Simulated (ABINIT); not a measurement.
**AlN (P6_3/mmc): G0W0 in ABINIT against the bands in the screening**

Aim: move the bands in the screening of a G0W0 run on AlN (P6_3/mmc) over a wide range.

Calculated with ABINIT 10.8.3; LDA and many-body steps on it, plane waves.

### 1. The structure

The structure is hexagonal, space group P6_3/mmc (No. 194). Conventional cell: a = 3.312 Å, b = 3.312 Å, c = 4.188 Å, α = 90.00°, β = 90.00°, γ = 120.00°. Nearest to Al lie 5 N at 1.91 to 2.09 Å. Nearest to N lie 5 Al at 1.91 to 2.09 Å. Farther neighbours and most contacts between anions are not listed.

As a file:

```cif
data_structure
_symmetry_space_group_name_H-M 'P6_3/mmc'
_symmetry_Int_Tables_number 194
_cell_length_a 3.3121
_cell_length_b 3.3121
_cell_length_c 4.1876
_cell_angle_alpha 90.000
_cell_angle_beta 90.000
_cell_angle_gamma 120.000
_cell_volume 39.78
loop_
_atom_site_label
_atom_site_type_symbol
_atom_site_symmetry_multiplicity
_atom_site_Wyckoff_symbol
_atom_site_fract_x
_atom_site_fract_y
_atom_site_fract_z
_atom_site_occupancy
Al1 Al 2 d 0.33333 0.66667 0.75000 1
N1 N 2 c 0.33333 0.66667 0.25000 1
```

The cell and positions are those that the Materials Project relaxed with its own functionals (PBE, PBE+U or r2SCAN), kept fixed. This is not the form that AlN usually takes at ambient conditions.

### 2. Screening, 3×3×2 mesh, 16 bands, screening to 106.1 eV

This step: ABINIT 10.8.3; RPA screening on LDA, plane waves, norm-conserving pseudopotentials.

The RPA dielectric matrix is built and inverted for each q.

run.abi

```
acell 3*1.0 Angstrom
rprim 
  3.312115741816 -0.000000000004 0.000000000000
  -1.656057870905 2.868376372688 0.000000000000
  0.000000000000 0.000000000000 4.187563000000
ntypat 2
znucl 13 7
natom 4
typat 1 1 2 2
xred 
  0.333333333333 0.666666666667 0.750000000000
  0.666666666667 0.333333333333 0.250000000000
  0.333333333333 0.666666666667 0.250000000000
  0.666666666667 0.333333333333 0.750000000000
pp_dirpath "pseudos"
pseudos "Al.upf, N.upf"
ecut 36
ngkpt 3 3 2
nshiftk 1
shiftk 0 0 0
kptopt 1
chksymbreak 0
istwfk *1
occopt 1
irdwfk 1
optdriver 3
nband 16
ecuteps 3.9
inclvkb 2
awtr 1
symchi 1
indata_prefix "in"
outdata_prefix "out"
tmpdata_prefix "tmp"
```

Run with:

```bash
$ OMP_NUM_THREADS=1 mpirun -n 4 abinit run.abi > log
```

What it wrote:

```text
.Version 10.8.3 of ABINIT. v10.8.2 released Aug 2026.

 Symmetries : space group P6_3/m m c (#194); Bravais hP (primitive hexag.)
[... echo of the input left out ...]
== DATASET  1 ==================================================================
-   mpi_nproc: 4, omp_nthreads: 1 (-1 if OMP is not activated)

--- !DatasetInfo
iteration_state: {dtset: 1, }
dimensions: {natom: 4, nkpt: 6, mband: 16, nsppol: 1, nspinor: 1, nspden: 1, mpw: 2794, }
cutoff_energies: {ecut:  36.0, pawecutdg:  -1.0, }
electrons: {nelect:   1.60000000E+01, charge:   0.00000000E+00, occopt:   1.00000000E+00, tsmear:   1.00000000E-02, }

 SCREENING: Calculation of the susceptibility and dielectric matrices

 Based on a program developped by R.W. Godby, V. Olevano, G. Onida, and L. Reining.
 Incorporated in ABINIT by V. Olevano, G.-M. Rignanese, and M. Torrent.
.Using double precision arithmetic ; gwpc =  8

[... cell and pseudopotentials left out ...]
--------------------------------------------------------------------------------

 ==== K-mesh for the wavefunctions ====
 Number of points in the irreducible wedge :     6
[... list of points left out ...]
 Together with 24 symmetry operations and time-reversal symmetry
 yields    18 points in the full Brillouin Zone.

 ==== Q-mesh for the screening function ====
 Number of points in the irreducible wedge :     6
[... list of points left out ...]
 Together with 24 symmetry operations and time-reversal symmetry
 yields    18 points in the full Brillouin Zone.

 setmesh: FFT mesh size selected  =    24x   24x   30
          total number of points  =        17280

 vcoul_init : cutoff-mode = AUXILIARY_FUNCTION
 q-points for optical limit:   1
     1)      0.000010    0.000020    0.000030

- screening: taking advantage of time-reversal symmetry
- Maximum band index for partially occupied states nbvw = 8
- Remaining bands to be divided among processors   nbcw = 8
- Number of bands treated by each node ~2

 Number of electrons calculated from density =   16.0000; Expected =   16.0000
 average of density, n =  0.059596
 r_s =    1.5882
 omega_plasma =   23.5486 [eV]

 calculating chi0 at frequencies [eV] :
  1    0.000000E+00    0.000000E+00
  2    0.000000E+00    2.354864E+01

--------------------------------------------------------------------------------
  q-point number  1        q = ( 0.000000, 0.000000, 0.000000) [r.l.u.]
--------------------------------------------------------------------------------
[... chi0 elements left out ...]
 For q-point:  0.000010 0.000020 0.000030
  dielectric constant =   4.7155
  dielectric constant without local fields =   5.0553

  Average fulfillment of the sum rule on Im[epsilon] for q-point    1 :     16.60  [%]
[... wings left out ...]
  q-point number  2        q = ( 0.333333, 0.000000, 0.000000) [r.l.u.]
--------------------------------------------------------------------------------
[... chi0 elements left out ...]
  Average fulfillment of the sum rule on Im[epsilon] for q-point    2 :     34.17  [%]

 [... 4 further q-points ...]
```

Elapsed: 2.2 s, on 4 MPI ranks of Arm Neoverse V2, shared host; peak memory 0.1 GiB.

Numbers from this step:

* ε∞ with local fields, on this mesh, along the program's q direction: 4.715
* the same without local fields: 5.055
* plasma frequency: 23.55 eV
* plane waves in the screening matrix: 97

Local fields lower ε∞ by 7 %. On a Γ-centred mesh this coarse the value itself is usually too large, while a short band sum pulls it down.

### 3. 16 bands

The self-energy is evaluated for the states that the input lists, and the levels follow from it, in one-shot runs by the linearised quasiparticle equation.

This step: G0W0 on LDA, plane waves, norm-conserving pseudopotentials.

run.abi: that of step 2 with these lines changed.

```diff
@@ -25,8 +25,15 @@
 irdwfk 1
-optdriver 3
-nband 16
+optdriver 4
+nband 24
+gwcalctyp 0
+ecutsigx 36
+symsigma 1
+nkptgw 1
+kptgw 
+  0.0000000000 0.0000000000 0.0000000000
+bdgw 
+  6 10
 ecuteps 3.9
-inclvkb 2
-awtr 1
-symchi 1
+irdscr 1
+ppmodel 1
 indata_prefix "in"
```

What it wrote:

```text
.Version 10.8.3 of ABINIT. v10.8.2 released Aug 2026.

 Symmetries : space group P6_3/m m c (#194); Bravais hP (primitive hexag.)
[... echo of the input left out ...]
== DATASET  1 ==================================================================
-   mpi_nproc: 4, omp_nthreads: 1 (-1 if OMP is not activated)

--- !DatasetInfo
iteration_state: {dtset: 1, }
dimensions: {natom: 4, nkpt: 6, mband: 24, nsppol: 1, nspinor: 1, nspden: 1, mpw: 2794, }
cutoff_energies: {ecut:  36.0, pawecutdg:  -1.0, }
electrons: {nelect:   1.60000000E+01, charge:   0.00000000E+00, occopt:   1.00000000E+00, tsmear:   1.00000000E-02, }

 SIGMA: Calculation of the GW corrections

 Based on a program developped by R.W. Godby, V. Olevano, G. Onida, and L. Reining.
 Incorporated in ABINIT by V. Olevano, G.-M. Rignanese, and M. Torrent.
.Using double precision arithmetic ; gwpc =  8

[... cell and pseudopotentials left out ...]
--------------------------------------------------------------------------------

 ==== K-mesh for the wavefunctions ====
 Number of points in the irreducible wedge :     6
[... list of points left out ...]
 Together with 24 symmetry operations and time-reversal symmetry
 yields    18 points in the full Brillouin Zone.

 ==== Q-mesh for screening function ====
 Number of points in the irreducible wedge :     6
[... list of points left out ...]
 Together with 24 symmetry operations and time-reversal symmetry
 yields    18 points in the full Brillouin Zone.

 vcoul_init : cutoff-mode = AUXILIARY_FUNCTION
 q-points for optical limit:   1
     1)      0.000010    0.000020    0.000030
 setmesh: FFT mesh size selected  =    36x   36x   48
          total number of points  =        62208

 Number of electrons calculated from density =   16.0000; Expected =   16.0000
 average of density, n =  0.059596
 r_s =    1.5882
 omega_plasma =   23.5486 [eV]

 === KS Band Gaps ===
  >>>> For spin  1
   Minimum direct gap =   3.2978 [eV], located at k-point      :   0.0000  0.0000  0.0000
   Fundamental gap    =   3.2978 [eV], Top of valence bands at :   0.0000  0.0000  0.0000
                                       Bottom of conduction at :   0.0000  0.0000  0.0000
 SIGMA fundamental parameters:
 PLASMON POLE MODEL  1
 number of plane-waves for SigmaX                 2763
 number of plane-waves for SigmaC and W             97
 number of plane-waves for wavefunctions          2763
 number of bands                                    24
 number of independent spin polarizations            1
 number of spinorial components                      1
 number of k-points in IBZ                           6
 number of q-points in IBZ                           6
 number of symmetry operations                      24
 number of k-points in BZ                           18
 number of q-points in BZ                           18
 number of frequencies for dSigma/dE                 9
 frequency step for dSigma/dE [eV]                0.25
 number of omega for Sigma on real axis              0
 max omega for Sigma on real axis  [eV]           0.00
 zcut for avoiding poles [eV]                     0.10

 EPSILON^-1 parameters (SCR file):
 dimension of the eps^-1 matrix on file             97
 dimension of the eps^-1 matrix used                97
 number of plane-waves for wavefunctions          2763
 number of bands                                    16
 number of q-points in IBZ                           6
 number of frequencies                               2
 number of real frequencies                          1
 number of imag frequencies                          1

 matrix elements of self-energy operator (all in [eV])

 Perturbative Calculation

--- !SelfEnergy_ee
iteration_state: {dtset: 1, }
kpoint     : [   0.000,    0.000,    0.000, ]
spin       : 1
KS_gap     :    3.298
QP_gap     :    4.755
Delta_QP_KS:    1.458
data: !SigmaeeData |
     Band     E0 <VxcDFT>   SigX SigC(E0)      Z dSigC/dE  Sig(E)    E-E0       E
        6   5.877 -16.550 -20.610   4.019   0.790  -0.265 -16.582  -0.033   5.844
        7   5.877 -16.550 -20.610   4.019   0.790  -0.265 -16.582  -0.033   5.844
        8   7.479 -17.371 -20.916   3.749   0.794  -0.259 -17.209   0.162   7.641
        9  10.777 -12.544  -7.617  -2.959   0.823  -0.215 -10.924   1.620  12.396
       10  11.740 -10.531  -5.315  -3.140   0.838  -0.193  -8.791   1.739  13.479

== END DATASET(S) ==============================================================
================================================================================

 -outvars: echo values of variables after computation  --------
           etotal      0.0000000000E+00
            nband          24
             nkpt           6
          spgroup         194
 [... the other variables as echoed above ...]

 Calculation completed.
```

Elapsed: 2 s, on 4 MPI ranks; peak memory 0.11 GiB.

Numbers from this step:

| Item | Value |
| --- | --- |
| G0W0 gap on the points computed | 4.755 eV |
| starting gap on the mesh | 3.298 eV |
| k of the valence top | 0, 0, 0 |
| k of the conduction bottom | 0, 0, 0 |
| Z at the valence top | 0.794 |
| Z at the conduction bottom | 0.823 |
| least direct G0W0 gap on the computed points | 4.755 eV |

The gap on the mesh goes from 3.30 eV to 4.76 eV, a correction of +1.46 eV.

### 4. Screening, 3×3×2 mesh, 24 bands, screening to 106.1 eV

This step: RPA screening on LDA, plane waves, norm-conserving pseudopotentials.

run.abi: that of step 3 with these lines changed.

```diff
@@ -25,15 +25,8 @@
 irdwfk 1
-optdriver 4
+optdriver 3
 nband 24
-gwcalctyp 0
-ecutsigx 36
-symsigma 1
-nkptgw 1
-kptgw 
-  0.0000000000 0.0000000000 0.0000000000
-bdgw 
-  6 10
 ecuteps 3.9
-irdscr 1
-ppmodel 1
+inclvkb 2
+awtr 1
+symchi 1
 indata_prefix "in"
```

What it wrote:

```text
.Version 10.8.3 of ABINIT. v10.8.2 released Aug 2026.

 Symmetries : space group P6_3/m m c (#194); Bravais hP (primitive hexag.)
[... echo of the input left out ...]
== DATASET  1 ==================================================================
-   mpi_nproc: 4, omp_nthreads: 1 (-1 if OMP is not activated)

--- !DatasetInfo
iteration_state: {dtset: 1, }
dimensions: {natom: 4, nkpt: 6, mband: 24, nsppol: 1, nspinor: 1, nspden: 1, mpw: 2794, }
cutoff_energies: {ecut:  36.0, pawecutdg:  -1.0, }
electrons: {nelect:   1.60000000E+01, charge:   0.00000000E+00, occopt:   1.00000000E+00, tsmear:   1.00000000E-02, }

 SCREENING: Calculation of the susceptibility and dielectric matrices

 Based on a program developped by R.W. Godby, V. Olevano, G. Onida, and L. Reining.
 Incorporated in ABINIT by V. Olevano, G.-M. Rignanese, and M. Torrent.
.Using double precision arithmetic ; gwpc =  8

[... cell and pseudopotentials left out ...]
--------------------------------------------------------------------------------

 ==== K-mesh for the wavefunctions ====
 Number of points in the irreducible wedge :     6
[... list of points left out ...]
 Together with 24 symmetry operations and time-reversal symmetry
 yields    18 points in the full Brillouin Zone.

 ==== Q-mesh for the screening function ====
 Number of points in the irreducible wedge :     6
[... list of points left out ...]
 Together with 24 symmetry operations and time-reversal symmetry
 yields    18 points in the full Brillouin Zone.

 setmesh: FFT mesh size selected  =    24x   24x   30
          total number of points  =        17280

 vcoul_init : cutoff-mode = AUXILIARY_FUNCTION
 q-points for optical limit:   1
     1)      0.000010    0.000020    0.000030

- screening: taking advantage of time-reversal symmetry
- Maximum band index for partially occupied states nbvw = 8
- Remaining bands to be divided among processors   nbcw = 16
- Number of bands treated by each node ~4

 Number of electrons calculated from density =   16.0000; Expected =   16.0000
 average of density, n =  0.059596
 r_s =    1.5882
 omega_plasma =   23.5486 [eV]

 calculating chi0 at frequencies [eV] :
  1    0.000000E+00    0.000000E+00
  2    0.000000E+00    2.354864E+01

--------------------------------------------------------------------------------
  q-point number  1        q = ( 0.000000, 0.000000, 0.000000) [r.l.u.]
--------------------------------------------------------------------------------
[... chi0 elements left out ...]
 For q-point:  0.000010 0.000020 0.000030
  dielectric constant =   4.8214
  dielectric constant without local fields =   5.2320

  Average fulfillment of the sum rule on Im[epsilon] for q-point    1 :     30.39  [%]
[... wings left out ...]
  q-point number  2        q = ( 0.333333, 0.000000, 0.000000) [r.l.u.]
--------------------------------------------------------------------------------
[... chi0 elements left out ...]
  Average fulfillment of the sum rule on Im[epsilon] for q-point    2 :     48.86  [%]

 [... 4 further q-points ...]
```

The job ended after 2.4 s (4 MPI ranks; peak memory 0.1 GiB; 9.4 s of CPU time).

Numbers from this step:

```
ε∞ with local fields, on this mesh, along the program's q direction : 4.821
the same without local fields                                       : 5.232
plasma frequency                                                    : 23.55 eV
plane waves in the screening matrix                                 : 97
```

[end of part 1 of 2]

[Paths, hosts, dates, memory and timing lines, banners, echoed tables and standing remarks are left out of the program output.]

[Logs are printed without paths, hosts, clocks, repeated set-up lines and the standing remarks that a program may print on its own settings, such as how far it seeks lower states.]

[Runs of the session that timed out or met a known fault of the program may be left out.]

[Hosts, paths, dates, database ids (printed as entryN), source tags and the programs' standing remarks are cut or masked in the printed files.]

[G0W0 gaps are taken among the corrected bands and points alone; a level outside them can change the order at an edge.]

[Where the unnamed code stands beside ABINIT at settings called matched, ABINIT's density can come from a denser mesh and the files from another edition; pairs whose starting gaps differed by over 0.03 eV were left out, so agreement reads better than it is.]
